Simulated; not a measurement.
# TePb (Fm-3m) under biaxial strain in the (001) plane

Aim: how do the optical modes of TePb (Fm-3m) shift and split under this strain?

Main program and level: unnamed code; DFT LDA, scalar-relativistic, plane waves, PAW; PAW set soft_1.

### 1. The structure

Symmetry: Fm-3m, No. 225, cubic system. The conventional cell has a = 6.462 Å, b = 6.462 Å, c = 6.462 Å, α = 90.00°, β = 90.00°, γ = 90.00°. Te has 6 Pb at 3.23 Å nearest. Nearest to Pb lie 6 Te at 3.23 Å. Farther neighbours and most contacts between anions are not listed.

Coordinates:

```cif
data_structure
_symmetry_space_group_name_H-M 'P 1'
_symmetry_Int_Tables_number 1
_cell_length_a 4.5693
_cell_length_b 4.5693
_cell_length_c 4.5693
_cell_angle_alpha 60.000
_cell_angle_beta 60.000
_cell_angle_gamma 60.000
_cell_volume 67.46
loop_
_atom_site_label
_atom_site_type_symbol
_atom_site_fract_x
_atom_site_fract_y
_atom_site_fract_z
_atom_site_occupancy
Te1 Te 0.50000 0.50000 0.50000 1
Pb2 Pb 0.00000 0.00000 0.00000 1
```

### 2. Bringing the structure to rest

The cell and atoms are relaxed, since residual forces and stress would shift the frequencies.

input.yaml

```yaml
crystal:
  lattice:
    - [0.0, 3.231, 3.231]
    - [3.231, 0.0, 3.231]
    - [3.231, 3.231, 0.0]
  atoms:
    - { symbol: Te, position: [0.5, 0.5, 0.5] }
    - { symbol: Pb, position: [0.0, 0.0, 0.0] }
kpoints:
  mp_grid: { grid: [8, 8, 8] }
hamiltonian:
  xc: lda
  pseudopotentials: { kind: paw, paw: { folder: soft_1 }, xc_functional: pbe }
scf:
  occupations: { method: gaussian, width: 0.02 }
output:
  forces: true
  stress: true
  eigenvalues: true
relax:
  adjacent_minimum: "off"
  f_tol: 0.005
  max_steps: 80
  cell: { stress_tol: 0.05 }
```

Command:

```bash
$ dft run input.yaml --threads 4 --pin off --max-ram 10240MiB --backend cpu --events-out ev --progress --plain --runs-dir out
```

Numbers of over 12 decimals in the logs are rounded to 6 here.

Output:

```text
Engine: dft, aarch64-unknown-linux-gnu
Pseudopotentials: kind: paw
Pseudopotential: Te, paw, valence charge 16, recommended cutoff 420 eV (normal), soft_1/Te.paw
Pseudopotential: Pb, paw, valence charge 14, recommended cutoff 420 eV (normal), soft_1/Pb.paw
Functional definition: SPW92
  exchange = slater_x
  correlation = pw_c
Crystal: 2 atoms, lattice volume = 67.459 Å³
Basis set: ecut = 420 eV, 1363 PW (Γ)
Bands: 19, of which v1, the nominal top of the filled ones, is band 15 counted from 1 (14 counted from 0)
Symmetry: 48 space group operations
Space group: Fm-3m (ITA 225), of the structure as read, at distance tolerance 4.1e-5 Å
k-points: 29 of 512
Non-local potential: Te, projectors of the file, l = 0: 2, l = 1: 2, l = 2: 2, l = 3: 1
Non-local potential: Pb, projectors of the file, l = 0: 2, l = 1: 2, l = 2: 2, l = 3: 1
PAW form: soft (Blöchl's): semilocal exchange-correlation on the pseudo side does not see the compensation charge
PAW frozen core: Te, regenerated for the run's functional, and the local potential with it (the file was generated under x = pbe(κ = 0.804, μ = 0.219515), c = pbe(β = 0.066725))
PAW frozen core: Pb, regenerated for the run's functional, and the local potential with it (the file was generated under x = pbe(κ = 0.804, μ = 0.219515), c = pbe(β = 0.066725))
PAW one-centre angular grid: Te, 590 points (default); XC on 64 Gauss nodes
PAW one-centre angular grid: Pb, 590 points (default); XC on 64 Gauss nodes
Initial density: superposition of atomic densities (chi_scale 0.1, normalization cell, long waves kept (reshape's long-wave potential 0.00 eV rms))
Initial wavefunctions: pseudopotential atomic-orbital guess
Functional: x = slater, c = lda
SCF iter   1: F=—  HF=-18432.541408 eV  |F-HF|=—  |Δ(HF+E_count)|=         —  Δρ=2.57e-2  dr2=1.25e0  ethr=3.10e-3  ⟨swp⟩=7.8  Hψ=3215  notcnv=0
preconditioner: auto → none  [insulator: Δε(μ)=0.960 eV  Ē_g=14.171 eV  σ=0.020 eV  W_gap=1.00  n_scr=14 (ndim 8)  ℏωp=20.2 eV  f_vac=0.000  D(μ)=0.00/eV (n_scr^D=0)  ε∞_Penn≈3.0]
SCF iter   2: F=—  HF=-18432.162861 eV  |F-HF|=—  |Δ(HF+E_count)|=   3.79e-1  Δρ=9.22e-3  dr2=1.13e-1  ethr=3.10e-3  ⟨swp⟩=4.0  Hψ=1306  notcnv=0
SCF iter   3: F=—  HF=-18432.119224 eV  |F-HF|=—  |Δ(HF+E_count)|=   4.36e-2  Δρ=2.95e-3  dr2=5.10e-3  ethr=3.78e-4  ⟨swp⟩=3.2  Hψ=1362  notcnv=0
SCF iter   4: F=—  HF=-18432.117809 eV  |F-HF|=—  |Δ(HF+E_count)|=   1.41e-3  Δρ=6.10e-4  dr2=2.28e-4  ethr=1.70e-5  ⟨swp⟩=2.9  Hψ=1070  notcnv=0
SCF iter   5: F=—  HF=-18432.117765 eV  |F-HF|=—  |Δ(HF+E_count)|=   4.40e-5  Δρ=6.39e-5  dr2=2.34e-6  ethr=7.60e-7  ⟨swp⟩=2.1  Hψ=715  notcnv=0
SCF iter   6: F=—  HF=-18432.117764 eV  |F-HF|=—  |Δ(HF+E_count)|=   1.18e-6  Δρ=1.51e-5  dr2=5.73e-8  ethr=3.33e-10  ⟨swp⟩=8.7  Hψ=3281  notcnv=0
SCF iter   7: F=-18432.117764 eV  HF=-18432.117764 eV  |F-HF|=4.27e-9  |Δ(HF+E_count)|=   4.18e-8  Δρ=3.01e-6  dr2=6.61e-9  ethr=1.91e-10  ⟨swp⟩=2.9  Hψ=1913  notcnv=0
SCF 1 converged in 7 iterations: F = -18432.117764 eV  dr2 = 6.61e-9
  greatest PAW one-centre occupation: 0.999 electrons in one spin orbital (limit 2), on the Te atom at site 0 (counted from 0), in its partial waves of l = 2
relax step   1: F+E_penalty+E_count = -18432.11776387 eV  Δ(F+E_penalty+E_count) = +0.000e0 eV  max|allowed force component| = 1.874e-29 eV/Å  Δτ_max = 0.0000 Å  P = -1.700 GPa  Ω = 67.459 Å³  (7 SCF iters, dr2 threshold 1.00e-7 eV, accepted)
Crystal: 2 atoms, lattice volume = 64.089 Å³
Basis set: ecut = 420 eV, 1243 PW (Γ)
Initial density: handed on by an earlier stage of this run
Initial wavefunctions: those handed on with the density
iter 1 solved again at ethr=2.34e-6 eV; its pass at ethr=3.10e-3 eV (dr2=7.02e-4 eV) is discarded
SCF iter   1: F=—  HF=-18432.130579 eV  |F-HF|=—  |Δ(HF+E_count)|=         —  Δρ=9.24e-4  dr2=6.57e-4  ethr=2.34e-6  ⟨swp⟩=3.0  Hψ=4373  notcnv=0
preconditioner: auto → none  [insulator: Δε(μ)=0.549 eV  Ē_g=14.804 eV  σ=0.020 eV  W_gap=1.00  n_scr=14 (ndim 8)  ℏωp=20.7 eV  f_vac=0.005  D(μ)=0.00/eV (n_scr^D=0)  ε∞_Penn≈3.0]
SCF iter   2: F=—  HF=-18432.130482 eV  |F-HF|=—  |Δ(HF+E_count)|=   9.70e-5  Δρ=4.12e-4  dr2=1.30e-4  ethr=2.19e-6  ⟨swp⟩=1.0  Hψ=551  notcnv=0
SCF iter   3: F=—  HF=-18432.130473 eV  |F-HF|=—  |Δ(HF+E_count)|=   8.77e-6  Δρ=4.34e-5  dr2=6.87e-7  ethr=4.35e-7  ⟨swp⟩=2.0  Hψ=625  notcnv=0
iter 4 did not close the SCF: its close was put off for the readings that it lacked (scf_convergence_deferred on its scf_iter line)
SCF iter   4: F=-18432.130473 eV  HF=-18432.130473 eV  |F-HF|=7.99e-9  |Δ(HF+E_count)|=   9.03e-8  Δρ=1.60e-5  dr2=7.13e-8  ethr=2.29e-9  ⟨swp⟩=2.9  Hψ=1094  notcnv=0
iter 5 did not close the SCF: its close was put off for the readings that it lacked (scf_convergence_deferred on its scf_iter line)
SCF iter   5: F=-18432.130473 eV  HF=-18432.130473 eV  |F-HF|=1.59e-9  |Δ(HF+E_count)|=   4.48e-9  Δρ=1.67e-6  dr2=1.59e-9  ethr=2.38e-10  ⟨swp⟩=2.0  Hψ=772  notcnv=0
SCF iter   6: F=-18432.130473 eV  HF=-18432.130473 eV  |F-HF|=2.55e-11  |Δ(HF+E_count)|=  6.77e-10  Δρ=2.54e-7  dr2=3.83e-11  ethr=5.30e-12  ⟨swp⟩=2.7  Hψ=2105  notcnv=0
SCF 2 converged in 6 iterations: F = -18432.130473 eV  dr2 = 3.83e-11
relax step   2: F+E_penalty+E_count = -18432.13047339 eV  Δ(F+E_penalty+E_count) = -1.271e-2 eV  max|allowed force component| = 8.441e-29 eV/Å  Δτ_max = 0.0000 Å  P = +0.674 GPa  Ω = 64.089 Å³  energy of the carried Pulay correction = +7.215e-4 eV  (6 SCF iters, dr2 threshold 2.00e-7 eV, accepted)
Crystal: 2 atoms, lattice volume = 65.012 Å³
iter 1 solved again at ethr=3.66e-7 eV; its pass at ethr=3.10e-3 eV (dr2=1.10e-4 eV) is discarded
SCF iter   1: F=—  HF=-18432.132060 eV  |F-HF|=—  |Δ(HF+E_count)|=         —  Δρ=2.63e-4  dr2=5.44e-5  ethr=3.66e-7  ⟨swp⟩=2.8  Hψ=3954  notcnv=0
preconditioner: auto → none  [insulator: Δε(μ)=0.578 eV  Ē_g=14.754 eV  σ=0.020 eV  W_gap=1.00  n_scr=14 (ndim 8)  ℏωp=20.6 eV  f_vac=0.009  D(μ)=0.00/eV (n_scr^D=0)  ε∞_Penn≈2.9]
SCF iter   2: F=—  HF=-18432.132053 eV  |F-HF|=—  |Δ(HF+E_count)|=   6.96e-6  Δρ=1.21e-4  dr2=1.13e-5  ethr=1.81e-7  ⟨swp⟩=1.0  Hψ=551  notcnv=0
iter 3 did not close the SCF: its close was put off for the readings that it lacked (scf_convergence_deferred on its scf_iter line)
SCF iter   3: F=-18432.132053 eV  HF=-18432.132053 eV  |F-HF|=7.81e-9  |Δ(HF+E_count)|=   4.35e-7  Δρ=1.30e-5  dr2=4.08e-8  ethr=3.77e-8  ⟨swp⟩=2.0  Hψ=656  notcnv=0
iter 4 did not close the SCF: its close was put off for the readings that it lacked (scf_convergence_deferred on its scf_iter line)
SCF iter   4: F=-18432.132053 eV  HF=-18432.132053 eV  |F-HF|=4.78e-9  |Δ(HF+E_count)|=   6.03e-8  Δρ=4.77e-6  dr2=8.43e-9  ethr=1.36e-10  ⟨swp⟩=2.2  Hψ=881  notcnv=0
iter 5 did not close the SCF: its close was put off for the readings that it lacked (scf_convergence_deferred on its scf_iter line)
SCF iter   5: F=-18432.132053 eV  HF=-18432.132053 eV  |F-HF|=8.84e-10  |Δ(HF+E_count)|=   1.60e-9  Δρ=1.43e-6  dr2=9.14e-10  ethr=2.81e-11  ⟨swp⟩=2.0  Hψ=827  notcnv=0
SCF iter   6: F=-18432.132053 eV  HF=-18432.132053 eV  |F-HF|=2.18e-11  |Δ(HF+E_count)|=  4.51e-10  Δρ=2.36e-7  dr2=2.70e-11  ethr=3.05e-12  ⟨swp⟩=2.3  Hψ=1762  notcnv=0
SCF 3 converged in 6 iterations: F = -18432.132053 eV  dr2 = 2.70e-11
relax step   3: F+E_penalty+E_count = -18432.13205305 eV  Δ(F+E_penalty+E_count) = -1.580e-3 eV  max|allowed force component| = 3.892e-29 eV/Å  Δτ_max = 0.0000 Å  P = -0.045 GPa  Ω = 65.012 Å³  energy of the carried Pulay correction = +5.179e-4 eV  (6 SCF iters, dr2 threshold 2.00e-7 eV, accepted)
Initial wavefunctions: pseudopotential atomic-orbital guess (no wavefunctions were taken with the density)
iter 1 solved again at ethr=2.25e-7 eV; its pass at ethr=3.10e-3 eV (dr2=6.75e-5 eV) is discarded
SCF iter   1: F=—  HF=-18432.131544 eV  |F-HF|=—  |Δ(HF+E_count)|=         —  Δρ=5.30e-5  dr2=3.26e-7  ethr=2.25e-7  ⟨swp⟩=3.4  Hψ=4875  notcnv=0
preconditioner: auto → none  [insulator: Δε(μ)=0.578 eV  Ē_g=14.755 eV  σ=0.020 eV  W_gap=1.00  n_scr=14 (ndim 8)  ℏωp=20.6 eV  f_vac=0.009  D(μ)=0.00/eV (n_scr^D=0)  ε∞_Penn≈2.9]
SCF iter   2: F=—  HF=-18432.131545 eV  |F-HF|=—  |Δ(HF+E_count)|=   1.28e-6  Δρ=2.43e-5  dr2=5.73e-8  ethr=1.09e-9  ⟨swp⟩=2.3  Hψ=984  notcnv=0
SCF iter   3: F=—  HF=-18432.131545 eV  |F-HF|=—  |Δ(HF+E_count)|=   1.70e-8  Δρ=4.64e-6  dr2=2.08e-9  ethr=1.91e-10  ⟨swp⟩=2.0  Hψ=986  notcnv=0
SCF iter   4: F=—  HF=-18432.131545 eV  |F-HF|=—  |Δ(HF+E_count)|=   1.07e-9  Δρ=5.00e-7  dr2=5.56e-11  ethr=6.92e-12  ⟨swp⟩=2.0  Hψ=775  notcnv=0
iter 5 did not close the SCF: its close was put off for the readings that it lacked (scf_convergence_deferred on its scf_iter line)
SCF iter   5: F=-18432.131545 eV  HF=-18432.131545 eV  |F-HF|=3.64e-12  |Δ(HF+E_count)|=  3.64e-12  Δρ=7.98e-8  dr2=1.47e-12  ethr=1.00e-12  ⟨swp⟩=1.0  Hψ=551  notcnv=0
SCF iter   6: F=-18432.131545 eV  HF=-18432.131545 eV  |F-HF|=7.28e-12  |Δ(HF+E_count)|=  3.64e-12  Δρ=6.71e-9  dr2=1.11e-14  ethr=1.00e-12  ⟨swp⟩=5.0  Hψ=2525  notcnv=0
SCF 4 converged in 6 iterations: F = -18432.131545 eV  dr2 = 1.11e-14
relax step   4: F+E_penalty+E_count = -18432.13154490 eV  Δ(F+E_penalty+E_count) = +5.082e-4 eV  max|allowed force component| = 3.274e-29 eV/Å  Δτ_max = 0.0000 Å  P = -0.048 GPa  Ω = 65.012 Å³  stress off target by 4.79e-2 GPa  SCF on the basis re-selected at this cell (its energy is not comparable with the rows above)  (6 SCF iters)
basis re-selected at this cell: Δ(F+E_penalty+E_count) = +5.082e-4 eV, ΔP = -0.003 GPa vs the last step (what re-selecting the basis moved, of the pressure what is left beyond the Pulay correction that the steps carried, after the strain that the cell walked since its last selection, with what the two solves' SCF thresholds leave and, on support functions, any second-order correction that the steps lacked; it is no m [...]
SCF converged after 6 iterations
Free energy (F): -18432.131545 eV
Harris-Foulkes:  -18432.131545 eV  (|F-HF|=7.28e-12)
Internal energy: -18432.131545 eV  (E = F + TS)
E sigma→0 (E₀):  -18432.131545 eV
Fermi energy:    9.320521 eV
--- Per-component energies (eV) ---
  E_band       = -308.072308
  E_kinetic    = 467.049147
  E_local      = -2671.319475  (includes V_loc(G=0)·N_el)
  E_nonlocal   = 381.256050
  E_hartree    = 1213.259587
  E_xc         = -327.274363
  E_vxc        = -242.489055  (∫ρ·V_xc dr)
  E_paw        = -14607.421443  (= ΣΔE_a)
  E_vpaw       = -669.088213  (= ΣTr[D̂ρ^β])
  E_aug_tail   = 0.000065  (compensation charges beyond the density's cutoff)
  E_ewald      = -2888.282132
  E_core_change = 0.601018  (= ΣΔE_core)
  E_smearing   = -0.000000  (= −TS)
  E_closure    = 0.000000  (closes the sum)
  Σ components = -18432.131545   (vs F -18432.131545, Δ=0.00e0)
--- Forces (eV/Å), atoms counted from 1 ---
  atom   1  Te     0.00000000    -0.00000000    -0.00000000
  atom   2  Pb    -0.00000000     0.00000000     0.00000000
  max |Σ_I F_I| component: 5.23e-29 eV/Å
--- Stress (GPa, compression-positive) ---
       -0.047878      -0.000000      -0.000000
       -0.000000      -0.047878       0.000000
       -0.000000       0.000000      -0.047878
  P = ⅓ Tr σ = -0.0479 GPa (-0.479 kbar)
--- Band table (eV; the first three rows and the last of 29) ---
  k-point 0: bands = [... 11 lower, 3.3865, 7.5677, 7.5677, 7.5677, 13.0793, 13.0793, 13.0793, 14.8097]
  k-point 1: bands = [... 11 lower, 2.9101, 7.6108, 7.6108, 7.8388, 12.2773, 12.4677, 12.4677, 14.5938]
  k-point 2: bands = [... 11 lower, 1.8584, 7.7450, 7.7450, 8.3220, 11.0661, 11.4064, 11.4064, 14.9046]
  k-point 28: bands = [... 11 lower, 0.8205, 4.9952, 4.9952, 8.6435, 10.5989, 14.2364, 14.2364, 15.9309]
--- Relaxed structure (3 steps of the walk, 3 accepted, 1 SCFs on fresh bases) ---
  F+E_penalty+E_count = -18432.13154490 eV   max|allowed force component| = 3.274e-29 eV/Å   (the final SCF, on the basis selected at the relaxed cell)
  cell:  # Å, volume = 65.0115 Å³
    - [0, 3.191441, 3.191441]
    - [3.191441, 0, 3.191441]
    - [3.191441, 3.191441, 0]
  atoms:
    - { symbol: Te, position: [0.500000, 0.500000, 0.500000] }
    - { symbol: Pb, position: [0, 0, 0] }
```

Elapsed: 4.8 s, on 4 threads of Arm Neoverse N1, shared host; peak memory 0.35 GiB; 17 s of CPU time.

Relaxation path:

```
step  energy less that of the first step (eV)  largest force component (eV/Å)  pressure (GPa)  volume (Å³)
   1                                   0.0000                          0.0000           -1.70        67.46
   2                                  -0.0127                          0.0000            0.67        64.09
   3                                  -0.0143                          0.0000           -0.05        65.01
  4*                                  -0.0138                          0.0000           -0.05        65.01
```

Relaxation steps marked * repeat the geometry before them on a plane-wave basis chosen anew for their cell, so energy and pressure can jump there.

The run keeps the 48 symmetry operations that it works with, so distortions that break them were not tested.

```
conventional cell, symmetrised  before  after  change
                         a (Å)   6.462  6.383  -1.2 %
                         b (Å)   6.462  6.383  -1.2 %
                         c (Å)   6.462  6.383  -1.2 %
              volume (Å³/atom)   33.73  32.51  -3.6 %
```

The relaxed structure:

```cif
data_structure
_symmetry_space_group_name_H-M 'P 1'
_symmetry_Int_Tables_number 1
_cell_length_a 4.5134
_cell_length_b 4.5134
_cell_length_c 4.5134
_cell_angle_alpha 60.000
_cell_angle_beta 60.000
_cell_angle_gamma 60.000
_cell_volume 65.01
loop_
_atom_site_label
_atom_site_type_symbol
_atom_site_fract_x
_atom_site_fract_y
_atom_site_fract_z
_atom_site_occupancy
Te1 Te 0.50000 0.50000 0.50000 1
Pb2 Pb 0.00000 0.00000 0.00000 1
```

Numbers from this step:

```yaml
pressure: -0.04788 GPa
gap_on_the_k_mesh: 0.5784 eV
volume_per_atom: 32.51 Å³
```

In this step the volume went from 33.73 to 32.51 Å³/atom.

### 3. Bringing the structure to rest

The relaxation is repeated from its end, on the mesh and smearing that suit the cell and gap now reached.

input.yaml, the sections that differ from step 2:

```yaml
crystal:
  lattice:
    - [0.0, 3.1914409327, 3.1914409327]
    - [3.1914409327, 0.0, 3.1914409327]
    - [3.1914409327, 3.1914409327, 0.0]
  atoms:
    - { symbol: Te, position: [0.5, 0.5, 0.5] }
    - { symbol: Pb, position: [0.0, 0.0, 0.0] }
kpoints:
  mp_grid: { grid: [10, 10, 10] }
# hamiltonian, scf, output, relax: as in step 2
```

Output:

```text
[...]
Crystal: 2 atoms, lattice volume = 65.012 Å³
Basis set: ecut = 420 eV, 1243 PW (Γ)
Bands: 19, of which v1, the nominal top of the filled ones, is band 15 counted from 1 (14 counted from 0)
Symmetry: 48 space group operations
[...]
k-points: 47 of 1000
[...]
k-point 46: bands = [... 11 lower, 0.9086, 4.7593, 5.2886, 8.2142, 11.1645, 13.6770, 14.8035, 15.4389]
--- Relaxed structure (2 steps of the walk, 2 accepted, 1 SCFs on fresh bases) ---
[...]
cell:  # Å, volume = 64.8989 Å³
    - [0, 3.189597, 3.189597]
    - [3.189597, 0, 3.189597]
    - [3.189597, 3.189597, 0]
  atoms:
    - { symbol: Te, position: [0.5, 0.5, 0.5] }
    - { symbol: Pb, position: [0, 0, 0] }
[key lines of the parts left out:]
SCF converged after 7 iterations
Free energy (F): -18432.131847 eV
Fermi energy:    9.348023 eV
P = ⅓ Tr σ = 0.0259 GPa (0.259 kbar)
```

The job ended after 5.4 s (4 threads; peak memory 0.38 GiB).

Little changed from the start: no atom moved by 0.005 Å and no cell edge by 0.1 %.

Numbers from this step:

```yaml
pressure: 0.02589 GPa
gap_on_the_k_mesh: 0.5748 eV
volume_per_atom: 32.45 Å³
```

In this step the volume went from 32.51 to 32.45 Å³/atom.

### 4. Tight relaxation

A first tight relaxation and response on 12×12×12 k points, not shown, drew a warning on the mesh, so the tight relaxation is repeated on 20×20×20 points.

input.yaml, the sections that differ from step 3:

```yaml
crystal:
  lattice:
    - [0.0, 3.1901259266, 3.1901259266]
    - [3.1901259266, 0.0, 3.1901259266]
    - [3.1901259266, 3.1901259266, 0.0]
  atoms:
    - { symbol: Te, position: [0.5, 0.5, 0.5] }
    - { symbol: Pb, position: [0.0, 0.0, 0.0] }
kpoints:
  mp_grid: { grid: [20, 20, 20] }
scf:
  occupations: { method: fixed }
relax:
  adjacent_minimum: "off"
  f_tol: 0.001
  max_steps: 60
  cell: { stress_tol: 0.01 }
# hamiltonian, output: as in step 3
```

Output:

```text
[...]
Crystal: 2 atoms, lattice volume = 64.931 Å³
Basis set: ecut = 420 eV, 1243 PW (Γ)
Bands: 19, of which v1, the nominal top of the filled ones, is band 15 counted from 1 (14 counted from 0)
Symmetry: 48 space group operations
[...]
k-points: 256 of 8000
[...]
k-point 255: bands = [... 11 lower, 0.8369, 5.0067, 5.0067, 8.6620, 10.6186, 14.2567, 14.2567, 15.9553]
--- Relaxed structure (1 steps of the walk, 1 accepted, 1 SCFs on fresh bases) ---
[...]
cell:  # Å, volume = 64.9312 Å³
    - [0.0, 3.1901259266, 3.1901259266]
    - [3.1901259266, 0.0, 3.1901259266]
    - [3.1901259266, 3.1901259266, 0.0]
  atoms:
    - { symbol: Te, position: [0.500000, 0.500000, 0.500000] }
    - { symbol: Pb, position: [0.0, 0.0, 0.0] }
[key lines of the parts left out:]
SCF converged after 6 iterations
Free energy (F): -18432.131796 eV
Fermi energy:    9.052295 eV
P = ⅓ Tr σ = -0.0005 GPa (-0.005 kbar)
```

The job ended after 19 s (4 threads; peak memory 0.55 GiB; 72 s of CPU time).

Little changed from the start: no atom moved by 0.005 Å and no cell edge by 0.1 %.

This step gave:

| Item | Value |
| --- | --- |
| pressure | -4.92e-4 GPa |
| gap on the k-mesh | 0.5759 eV |
| volume per atom | 32.47 Å³ |

The forces vanish by symmetry and the pressure is 0.000 GPa, within the tolerances set. The cell now holds 32.47 Å³/atom.

[end of part 1 of 3]

[Logs are printed without paths, hosts, clocks, repeated set-up lines and the standing remarks that a program may print on its own settings, such as how far it seeks lower states.]

[Hosts, paths, dates, database ids (printed as entryN), source tags and the programs' standing remarks are cut or masked in the printed files.]
